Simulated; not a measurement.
# CdS: the band gap under zero-point and thermal motion, part 2 of 5

Wanted: the zero-point renormalisation and temperature dependence of the gap of CdS. The cell was relaxed beforehand at this level; its volume lies 3.9 % under that of the starting entry.

DFT LDA, scalar-relativistic, plane waves, PAW; PAW set soft_1.

So far, gap on the ground-state mesh (eV): step 2 (tight relaxation) 0.947; step 3 (effective masses) 0.947.

## (4) Zone-centre phonons and dielectric response

Polar scattering is set by the two dielectric constants and the longitudinal optical modes, which linear response at the zone centre gives.

input.yaml

```yaml
crystal:
  lattice:
    - [0.0, 2.8784341537, 2.8784341537]
    - [2.8784341537, 0.0, 2.8784341537]
    - [2.8784341537, 2.8784341537, 0.0]
  atoms:
    - { symbol: Cd, position: [0.0, 0.0, 0.0] }
    - { symbol: S, position: [0.75, 0.75, 0.75] }
kpoints:
  mp_grid: { grid: [8, 8, 8] }
hamiltonian:
  xc: lda
  pseudopotentials: { kind: paw, paw: { folder: soft_1 }, xc_functional: pbe }
scf:
  occupations: { method: fixed }
output:
  eigenvalues: true
phonons:
  method: dfpt
  dielectric: true
  rigid_motions: translations
```

On the command line:

```bash
$ dft run input.yaml --threads 4 --pin off --max-ram 10240MiB --backend cpu --events-out ev --progress --plain --runs-dir out
```

Numbers of over 12 decimals in the logs are rounded to 6 here.

What it wrote:

```text
[...]
Crystal: 2 atoms, lattice volume = 47.698 Å³
Basis set: ecut = 420 eV, 941 PW (Γ), exchange–correlation on 60×60×60 points (8 copies of the dense FFT grid, shifted against one another)
Bands: 17, of which v1, the nominal top of the filled ones, is band 13 counted from 1 (12 counted from 0)
Symmetry: 24 space group operations
k-points: 95 of 512 (irreducible under 4 space group operations, time reversal used)
[...]
SCF iter   1: F=—  HF=-8988.768231 eV  |F-HF|=—  |Δ(HF+E_count)|=         —  Δρ=2.34e-2  dr2=2.23e-1  ethr=3.10e-3  ⟨swp⟩=5.2  Hψ=7254  notcnv=0  defer=183
[...]
SCF iter   8: F=-8988.701797 eV  HF=-8988.701797 eV  |F-HF|=1.09e-11  |Δ(HF+E_count)|=  2.73e-10  Δρ=2.46e-7  dr2=2.02e-11  ethr=1.00e-12  ⟨swp⟩=8.4  Hψ=10041  notcnv=0
SCF 1 converged in 8 iterations: F = -8988.701797 eV  dr2 = 2.02e-11
[...]
DFPT response loops at Γ: preconditioner auto → none (the input reference at scf.mixing.eps_inf says where Resta's filter doesn't serve); β = 0.50; Broyden in place of MSR1
── the response to a field inside a basis, on 10×10×10 k-points: an SCF that follows is theirs, and a resumed run solves both again ──
Bands: 14, of which v1, the nominal top of the filled ones, is band 13 counted from 1 (12 counted from 0)
k-points: 110
[...]
Eigensolver: Dense (110 Hₖ)
SCF iter   1: F=—  HF=-8988.699763 eV  |F-HF|=—  |Δ(HF+E_count)|=         —  Δρ=1.54e-4  dr2=2.31e-6  ethr=1.00e-1
[...]
SCF iter   3: F=-8988.699763 eV  HF=-8988.699763 eV  |F-HF|=4.50e-8  |Δ(HF+E_count)|=   1.26e-7  Δρ=2.30e-5  dr2=6.63e-8  ethr=2.03e-9
SCF 1 converged in 3 iterations: F = -8988.699763 eV  dr2 = 6.63e-8
[...]
WARN: field response: ε∞ stands inside a basis, on 10×10×10 points; the force constants stand on the 8×8×8 k-mesh, whose period is 10.85 times the interband length at k = (0.0000, 0.0000, 0.0000), direct gap 0.947 eV, under 14: take them and everything formed from them as unconverged, and compare with a denser kpoints.mp_grid
SCF converged after 8 iterations
Free energy (F): -8988.701797 eV
[...]
Internal energy: -8988.701797 eV  (E = F + TS)
E sigma→0 (E₀):  -8988.701797 eV
Fermi energy:    7.200050 eV
[...]
--- Band table (eV; the first three rows and the last of 95) ---
  k-point 0: bands = [... 9 lower, -0.1744, 7.2001, 7.2001, 7.2001, 8.1468, 13.5226, 13.5226, 13.5226]
  k-point 1: bands = [... 9 lower, -0.1759, 6.0841, 7.0649, 7.0649, 9.0414, 13.2594, 13.7333, 13.7333]
  k-point 2: bands = [... 9 lower, -0.1703, 4.5298, 6.7621, 6.7621, 9.8212, 13.2923, 14.0569, 14.0569]
  k-point 94: bands = [... 9 lower, 0.5327, 2.9970, 4.6843, 4.8158, 12.4260, 12.6233, 14.2655, 14.9824]
--- Phonons (Γ-DFPT): 2 representative perturbations + reference, on 95 of 512 k-points (Σ response iterations 6) ---
  k mesh reduced under 4 symmetry operations, with k and −k counted as one. Each operation leaves every solved perturbation unchanged. A smaller set is not considered because the run solves the response to a homogeneous field
  ASR residual: 5.669e-5 → 0.000e0 eV/Å²; symmetrization residual: 4.166e-6 eV/Å²
  ASR residual per site (eV/Å²): 2.07e-5 5.67e-5
  Γ frequencies (cm⁻¹): 0.00 0.00 0.00 243.92 243.92 243.92
  ε∞ (high-frequency dielectric tensor):
        6.628998    -0.000000    -0.000000
       -0.000000     6.628998     0.000000
       -0.000000     0.000000     6.628998
  ε⁰ (static dielectric tensor: ions relaxed, cell fixed):
        9.793414    -0.000000    -0.000000
       -0.000000     9.793414    -0.000000
       -0.000000    -0.000000     9.793414
  ε⁰ − ε∞ (ionic part):
        3.164417    -0.000000    -0.000000
       -0.000000     3.164417    -0.000000
       -0.000000    -0.000000     3.164417
  softest optical mode at Γ: 243.92 cm⁻¹; the repairs (sum rule, projections) moved no ω² at Γ by more than (0.83 cm⁻¹)²
  Born effective charges Z* (e; rows j = field, columns β = displacement):
    site 0:
         2.13368   -0.00000   -0.00000
        -0.00000    2.13368    0.00000
        -0.00000    0.00000    2.13368
    site 1:
        -2.13368    0.00000    0.00000
         0.00000   -2.13368   -0.00000
         0.00000   -0.00000   -2.13368
  Z* charge neutrality: 1.786e-4 e pre-enforcement
  solved inside a basis spanned on kpoints, on 10×10×10 k-points transformed towards the longest dipole: ε∞ is read to err by 1.7e-2, Z* by 2.1e-2 e (field_mesh: kpoints solves on kpoints); Z* is corrected for what the basis lacks
  optical modes at Γ without the LO–TO term, one row a degenerate level:
      ω (cm⁻¹)  modes    IR ((D/Å)²/amu)
        243.92      3            12.6313
  optical modes at Γ + LO–TO along q̂ = [1.0000, 0.0000, 0.0000]:
      ω (cm⁻¹)  modes    IR ((D/Å)²/amu)
        243.92      2             8.4209
        296.48      1             4.2104
  optical modes at Γ + LO–TO along q̂ = [0.0000, 1.0000, 0.0000]:
      ω (cm⁻¹)  modes    IR ((D/Å)²/amu)
        243.92      2             8.4209
        296.48      1             4.2104
  optical modes at Γ + LO–TO along q̂ = [0.0000, 0.0000, 1.0000]:
      ω (cm⁻¹)  modes    IR ((D/Å)²/amu)
        243.92      2             8.4209
        296.48      1             4.2104
```

Run time: 18 s. Hardware: 4 threads of Arm Neoverse V1, shared host; peak memory 0.61 GiB; 67 s of CPU time.

Numbers from this step:

* Γ frequencies: 0, 0, 0, 243.9, 243.9, 243.9 cm⁻¹ (negative: imaginary), no LO-TO term
* point group: -43m
* gap on the ground-state mesh: 0.9467 eV
* direct gap on the ground-state mesh: 0.9467 eV

ε∞:

```
6.63 0.00 0.00
0.00 6.63 0.00
0.00 0.00 6.63
```

ε₀ (ions relaxed, fixed cell):

```
9.79 0.00 0.00
0.00 9.79 0.00
0.00 0.00 9.79
```

Born charge (rows field, columns displacement) (e), principal values of the symmetric part by kind of site:

| atom | atoms with these values | low | middle | high | mean |
| --- | --- | --- | --- | --- | --- |
| Cd1 | 1 | 2.13 | 2.13 | 2.13 | 2.13 |
| S2 | 1 | -2.13 | -2.13 | -2.13 | -2.13 |

In full for Cd1:

```
2.13 0.00 0.00
0.00 2.13 0.00
0.00 0.00 2.13
```

Transverse modes. Infrared lines, with heights relative to the strongest:

| position (cm⁻¹) | label | IR intensity ((D/A)^2/amu), degenerate modes summed, relative |
| --- | --- | --- |
| 244 | T2 | 100 |

No LO-TO term; unit eigenvectors of the mass-weighted matrix. The modes at Γ (shares of kinetic energy by element, %):

| mode | frequency (cm⁻¹) | symmetry | Cd % | S % |
| --- | --- | --- | --- | --- |
| 1 | 0.0 | T2 | 78 | 22 |
| 2 | 0.0 | T2 | 78 | 22 |
| 3 | 0.0 | T2 | 78 | 22 |
| 4 | 243.9 | T2 | 22 | 78 |
| 5 | 243.9 | T2 | 22 | 78 |
| 6 | 243.9 | T2 | 22 | 78 |

Displacements in mode 6 (243.9 cm⁻¹), the largest set to 1:
```
Cd1  0.00 -0.29  0.00
S2   0.00  1.00  0.00
```

The ions raise the dielectric constant from 6.63 to 9.79, as means over the axes. At Γ itself the modes leave out the LO-TO term; with it the longitudinal polar modes lie above their transverse partners. The program warns that the force constants are not converged on this k-mesh, which bears on the modes and on the static constant.

## (5) Phonons

input.yaml, the sections that differ from step 4:

```yaml
kpoints:
  mp_grid: { grid: [9, 9, 9] }
phonons:
  method: dfpt
  qmesh: [3, 3, 3]
  temperatures: { t_max: 1000, t_step: 50 }
  qpath:
    path:
      - [[0.0, 0.0, 0.0], [-0.5, -0.5, 0.0], [-0.375, -0.375, 0.25]]
      - [[-0.375, 0.0, 0.375], [0.0, 0.0, 0.0], [0.0, 0.0, 0.5], [-0.5, -0.25, 0.25], [-0.5, -0.5, 0.0]]
    npoints: 10
# crystal, hamiltonian, scf, output: as in step 4
```

What it wrote:

```text
Warning: phonons: the dynamical matrix that this run interpolates holds no multipole term above the dipole-dipole one, and a site of this crystal is no centre of inversion, so its interpolated transverse optical and acoustic branches and sound speeds can stay off near Gamma, and the density of states and the thermodynamics with them. What a run solves at a wave vector of phonons.qpoints, Gamma apart, where the deck admits one, is free of this, and under fd what a larger phonons.supercell samples
[...]
Crystal: 2 atoms, lattice volume = 47.698 Å³
Basis set: ecut = 420 eV, 941 PW (Γ), exchange–correlation on 60×60×60 points (8 copies of the dense FFT grid, shifted against one another)
Bands: 17, of which v1, the nominal top of the filled ones, is band 13 counted from 1 (12 counted from 0)
Symmetry: 24 space group operations
k-points: 35 of 729 (time reversal used)
[...]
SCF iter   1: F=—  HF=-8988.768326 eV  |F-HF|=—  |Δ(HF+E_count)|=         —  Δρ=2.34e-2  dr2=2.23e-1  ethr=3.10e-3  ⟨swp⟩=5.2  Hψ=2680  notcnv=0  defer=64
[...]
SCF iter   9: F=-8988.702064 eV  HF=-8988.702064 eV  |F-HF|=3.64e-12  |Δ(HF+E_count)|=  5.46e-12  Δρ=9.45e-9  dr2=1.75e-14  ethr=1.00e-12  ⟨swp⟩=7.5  Hψ=3279  notcnv=0
SCF 1 converged in 9 iterations: F = -8988.702064 eV  dr2 = 1.75e-14
[...]
k-points: 125 of 729 (irreducible under 4 space group operations, time reversal used)
[...]
SCF iter   5: F=-8988.702064 eV  HF=-8988.702064 eV  |F-HF|=7.28e-11  |Δ(HF+E_count)|=  1.64e-11  Δρ=3.73e-7  dr2=7.47e-11  ethr=1.00e-12  ⟨swp⟩=5.7  Hψ=6753  notcnv=0
SCF 2 converged in 5 iterations: F = -8988.702064 eV  dr2 = 7.47e-11
[...]
Bands: 14, of which v1, the nominal top of the filled ones, is band 13 counted from 1 (12 counted from 0)
k-points: 182
[...]
Eigensolver: Dense (182 Hₖ)
SCF iter   1: F=—  HF=-8988.699501 eV  |F-HF|=—  |Δ(HF+E_count)|=         —  Δρ=1.39e-4  dr2=1.55e-6  ethr=1.00e-1
[...]
SCF iter   3: F=-8988.699501 eV  HF=-8988.699501 eV  |F-HF|=7.27e-8  |Δ(HF+E_count)|=   1.23e-7  Δρ=2.20e-5  dr2=7.96e-8  ethr=1.68e-9
SCF 1 converged in 3 iterations: F = -8988.699501 eV  dr2 = 7.96e-8
[...]
DFPT response loops at q = (0, 0, 0.333333) (fractional): preconditioner auto → Resta (q_TF=auto, 2.466 Å⁻¹)  ε∞=8.0 (no band partly filled); β = 1.00, the filter's whole step (`scf.mixing.beta` (0.50) is not read by the response loops at its default; to damp them type it under 1.00, their step now; it binds the ground state too); Broyden in place of MSR1
[...]
SCF converged after 9 iterations
Free energy (F): -8988.702064 eV
[...]
Internal energy: -8988.702064 eV  (E = F + TS)
E sigma→0 (E₀):  -8988.702064 eV
Fermi energy:    7.199720 eV
[...]
--- Band table (eV; the first three rows and the last of 35) ---
  k-point 0: bands = [... 9 lower, -0.1744, 7.1997, 7.1997, 7.1997, 8.1467, 13.5225, 13.5225, 13.5225]
  k-point 1: bands = [... 9 lower, -0.1757, 6.2500, 7.0912, 7.0912, 8.9235, 13.2962, 13.6938, 13.6938]
  k-point 2: bands = [... 9 lower, -0.1730, 4.8751, 6.8336, 6.8336, 9.7030, 13.2102, 14.0058, 14.0058]
  k-point 34: bands = [... 9 lower, 0.4919, 3.0117, 4.5988, 5.0707, 12.3572, 12.4898, 14.0700, 15.4939]
--- Phonons (Γ-DFPT): 2 representative perturbations + reference (Σ response iterations 6) ---
  ASR residual: 9.626e-6 → 0.000e0 eV/Å²; symmetrization residual: 6.118e-6 eV/Å²
  ASR residual per site (eV/Å²): 5.42e-6 9.63e-6
  Γ frequencies (cm⁻¹): 0.00 0.00 0.00 243.93 243.93 243.93
  Unit cell's response to a homogeneous field: 3 representative field directions (Σ response iterations 15)
  ε∞ (high-frequency dielectric tensor):
        6.628777    -0.000000    -0.000000
       -0.000000     6.628777     0.000000
       -0.000000     0.000000     6.628777
  ε⁰ (static dielectric tensor): not given — the deck does not say what the cell's rigid motions are, and on a molecule in a box or a wire the rigid rotations would enter the sum over the modes at Γ. For a crystal or a slab, whose only rigid motions are the translations, set phonons.rigid_motions: translations.
  Born effective charges Z* (e; rows j = field, columns β = displacement):
    site 0:
         2.13376    0.00000   -0.00000
         0.00000    2.13376    0.00000
         0.00000    0.00000    2.13376
    site 1:
        -2.13376   -0.00000    0.00000
        -0.00000   -2.13376   -0.00000
        -0.00000   -0.00000   -2.13376
  Z* charge neutrality: 2.779e-4 e pre-enforcement
  solved inside a basis spanned on the 9×9×9 k-mesh, on 12×12×12 k-points transformed towards the longest dipole: ε∞ is read to err by 1.7e-2, Z* by 2.1e-2 e; Z* is corrected for what the basis lacks
  optical modes at Γ without the LO–TO term, one row a degenerate level:
      ω (cm⁻¹)  modes    IR ((D/Å)²/amu)
        243.93      3            12.6323
  optical modes at Γ + LO–TO along q̂ = [1.0000, 0.0000, 0.0000]:
      ω (cm⁻¹)  modes    IR ((D/Å)²/amu)
        243.93      2             8.4215
        296.49      1             4.2108
  optical modes at Γ + LO–TO along q̂ = [0.0000, 1.0000, 0.0000]:
      ω (cm⁻¹)  modes    IR ((D/Å)²/amu)
        243.93      2             8.4215
        296.49      1             4.2108
  optical modes at Γ + LO–TO along q̂ = [0.0000, 0.0000, 1.0000]:
      ω (cm⁻¹)  modes    IR ((D/Å)²/amu)
        243.93      2             8.4215
        296.49      1             4.2108
--- Phonons (arbitrary-q DFPT): 4 irreducible q on the 3×3×3 mesh ---
  q = [0.0000, 0.0000, 0.0000] (star 1, of the zone-centre solve; hermiticity 2.24e-6, symmetrization 1.31e-12): -0.00 0.00 0.00 243.93 243.93 243.93
  q = [0.0000, 0.0000, 0.3333] (star 8, 2 solved perturbations on 405 of 729 k-point pairs; hermiticity 1.25e-6, symmetrization 5.77e-13): 38.62 38.62 122.08 259.37 259.37 303.81
  q = [0.0000, 0.3333, 0.3333] (star 6, 4 solved perturbations in 720 linear systems a pass and spin channel, the states on 225 of 729 k-point pairs; hermiticity 1.52e-6, symmetrization 3.28e-13): 51.97 51.97 129.94 276.93 276.93 296.95
[...]
sum rule: each row above includes the acoustic sum rule's correction from the zone centre's row sums; it moved no ω² by more than (0.29 cm⁻¹)²
  mesh force constants: q→R imaginary residual 0.00e0; ASR residual 9.626e-6 → 0.000e0 eV/Å²; symmetrization residual 2.665e-15 eV/Å²
  interpolated dispersion: 63 rows × 6 modes
  density of states and harmonic sums: on the 21×21×21 q-mesh, interpolated from the force constants of a 3×3×3 supercell (with the dipole–dipole term)
  largest difference from the sums on the solved wave vectors: F 2.76e-2 eV, S 3.72e-5 and C_V 9.53e-6 eV/K
  zero-point energy: 0.066911 eV/cell   skipped modes (ω ≤ 0): 3   left out of the sums: 5.40e-5 of the cell's modes: C_V's classical limit lies that fraction below 3 k_B per atom; for a crystal, a wire or a layer, F and S can be off by more, and a phonons.interpolated_qmesh denser along its periods is the remedy for the sampling
```

Run time: 79 s. Hardware: 4 threads; peak memory 1.1 GiB; 5.1 min of CPU time.

Numbers from this step:

```
free energy                         : -8988.7021 eV
energy per atom                     : -4494.3510 eV
ε static absent                     : rigid_motions_undeclared
lowest on path                      : 0 cm⁻¹
zero point energy                   : 0.06691 eV/cell
unstable on mesh                    : no
share imaginary                     : 0
highest frequency                   : 308.5 cm⁻¹
mean frequency                      : 179.9 cm⁻¹
phonon gap                          : 150.3, 243.9 cm⁻¹, widest gap in the spectrum
Debye temperature moment2           : 388 K, from the second moment of the spectrum
log mean frequency                  : 139.1 cm⁻¹
gap on the ground-state mesh        : 0.9470 eV
direct gap on the ground-state mesh : 0.9470 eV
```

LO-TO term included. Phonon branches along the path, in cm⁻¹:

| point | branch 1 | branch 2 | branch 3 | branch 4 | branch 5 | branch 6 |
| --- | --- | --- | --- | --- | --- | --- |
| Γ | 0 | 0 | 0 | 244 | 244 | 296 |
| halfway | 43 | 43 | 105 | 266 | 266 | 295 |
| X | 60 | 60 | 151 | 288 | 288 | 302 |
| halfway | 59 | 64 | 148 | 286 | 288 | 302 |
| U | 56 | 72 | 142 | 280 | 288 | 304 |
| jump to K | 56 | 72 | 142 | 280 | 288 | 304 |
| halfway | 29 | 62 | 107 | 257 | 269 | 298 |
| Γ | 0 | 0 | 0 | 244 | 244 | 296 |
| halfway | 30 | 30 | 102 | 254 | 254 | 300 |
| L | 46 | 46 | 137 | 264 | 264 | 309 |
| halfway | 51 | 68 | 136 | 272 | 278 | 306 |
| W | 66 | 67 | 142 | 285 | 288 | 302 |
| halfway | 63 | 64 | 146 | 286 | 288 | 302 |
| X | 60 | 60 | 151 | 288 | 288 | 302 |

The phonon branches as a text plot (rows in cm⁻¹):

```
    302 |**      ************************************************
    289 |  ****** ***********                           *********
    277 |       **       *******                    *****
    264 |    ***             *****           *********
    251 | ***                   ******  *****
    238 |*                            **
    225 |
    212 |
    199 |
    187 |
    174 |
    161 |
    148 |         *********                               *******
    135 |        *         **                  ***********
    122 |       *            ***              *
    109 |      *                *            *
     96 |                        *          *
     84 |    **                            *
     71 |   *           ********  **      *           ********
     58 |        ***********    **                 *** ***   ****
     45 |  *   **           ***   ***    *    *********
     32 |   ***                **   *       **
     19 | **                     *** *  * **
      6 |**                         ******
         Γ           X  U|K            Γ         L        W     X
```

Tetrahedra on 21 21 21, mean over bins of 5 cm⁻¹. Table of phonon density of states by wavenumber; read off at these points:

| wavenumber (cm⁻¹) | phonon density of states (1/cm⁻¹/cell) |
| --- | --- |
| 2 | 8.0e-5 |
| 12 | 0.002 |
| 18 | 0.00402 |
| 28 | 0.00997 |
| 38 | 0.0217 |
| 42 | 0.0341 |
| 52 | 0.0595 |
| 58 | 0.0625 |
| 62 | 0.0463 |
| 68 | 0.0461 |
| 78 | 0.00318 |
| 82 | 0.00218 |
| 92 | 0.00315 |
| 102 | 0.00467 |
| 108 | 0.00574 |
| 118 | 0.00952 |
| 128 | 0.0195 |
| 132 | 0.0391 |
| 138 | 0.0467 |
| 142 | 0.0248 |
| 152 | 3.0e-4 |
| 158 | 0 |
| 168 | 0 |
| 178 | 0 |
| 182 | 0 |
| 192 | 0 |
| 202 | 0 |
| 208 | 0 |
| 218 | 0 |
| 228 | 0 |
| 232 | 0 |
| 242 | 4.8e-4 |
| 248 | 0.00847 |
| 258 | 0.026 |
| 268 | 0.0618 |
| 272 | 0.0630 |
| 282 | 0.0693 |
| 292 | 0.00135 |
| 298 | 0.0526 |
| 302 | 0.112 |
| 308 | 0.0338 |

The highest branch reaches 309 cm⁻¹ on this path, at L. No branch goes imaginary on this path.

(Part 2 of 5 ends here.)

[Launcher and loader lines and one remark on files are left out of these logs.]

[Logs are printed without paths, hosts, clocks, repeated set-up lines and the standing remarks that a program may print on its own settings, such as how far it seeks lower states.]

[Hosts, paths, dates, database ids (printed as entryN), source tags and the programs' standing remarks are cut or masked in the printed files.]
